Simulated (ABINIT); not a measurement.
Ca2Pb (Fm-3m), treated twice.

Symmetry: Fm-3m, No. 225, cubic system. Conventional cell: a = 7.603 Å, b = 7.603 Å, c = 7.603 Å, α = 90.00°, β = 90.00°, γ = 90.00°. Nearest to Ca lie 4 Pb at 3.29 Å. Nearest to Pb lie 8 Ca at 3.29 Å. Farther neighbours are not listed.

```xyz
3
Lattice="0.0000 3.8016 3.8016 3.8016 0.0000 3.8016 3.8016 3.8016 0.0000" Properties=species:S:1:pos:R:3 pbc="T T T"
Ca    5.7024    5.7024    5.7024
Ca    1.9008    1.9008    1.9008
Pb    0.0000    0.0000    0.0000
```

The cell and positions are those that the Materials Project relaxed with its own functionals (PBE, PBE+U or r2SCAN), kept fixed. Spin-orbit coupling is left out unless a run names it.

The first (ABINIT, G0W0 on LDA, norm-conserving files, 2×2×2 mesh, 66 bands, screening to 87.1 eV, Godby-Needs plasmon pole) moved the gap on the mesh from 0.67 eV to 0.80 eV.

What gap does the second give (ABINIT, self-consistent COHSEX on LDA, norm-conserving files, 2×2×2 mesh, 66 bands, screening to 87.1 eV, static, carried to self-consistency)?

1.38 eV, that is +0.58 eV from the first. The static self-energy lacks the factor Z, and iterating it weakens the screening, so it overshoots.

The 2×2×2 mesh is coarse for this cell, which bears on the long-range parts of exchange and screening.

Where an edge is built on 6p states of lead, bismuth or thallium, scalar-relativistic gaps usually stand too wide, by a few tenths to over one eV.

Measured cost of this study's runs, whether or not they are used above (ABINIT, LDA, Ca2Pb, 3 atoms, cutoff 32 Ha), all on 4 MPI ranks of Intel Xeon Platinum 8488C (Sapphire Rapids), shared host:

| run | k-mesh | bands | screening cutoff | frequencies | runs | wall time |
| --- | --- | --- | --- | --- | --- | --- |
| SCF | 6×6×6 | – | – | – | 1 | 30 s |
| states at fixed density | 2×2×2 | 72 | – | – | 1 | 14 s |
| screening | 2×2×2 | 66 | 3.2 Ha | plasmon pole | 1 | 6.7 s |
| G0W0 self-energy | 2×2×2 | 66 | 3.2 Ha | plasmon pole | 1 | 5.7 s |
| self-consistent COHSEX self-energy, one cycle | 2×2×2 | 66 | 3.2 Ha | – | 5 | 10 to 11 s each |
| screening, one cycle | 2×2×2 | 66 | 3.2 Ha | – | 8 | 4 to 5.5 s each |

Each time is that of one step. Some steps read the files of earlier runs, which need not all be listed here.

[Paths, hosts, dates, memory and timing lines, banners, echoed tables and standing remarks are left out of the program output.]

[Logs are printed without paths, hosts, clocks, repeated set-up lines and the standing remarks that a program may print on its own settings, such as how far it seeks lower states.]

[Runs of the session that timed out or met a known fault of the program may be left out.]

[Hosts, paths, dates, database ids (printed as entryN), source tags and the programs' standing remarks are cut or masked in the printed files.]

[G0W0 gaps are taken among the corrected bands and points alone; a level outside them can change the order at an edge.]

[Where the unnamed code stands beside ABINIT at settings called matched, ABINIT's density can come from a denser mesh and the files from another edition; pairs whose starting gaps differed by over 0.03 eV were left out, so agreement reads better than it is.]
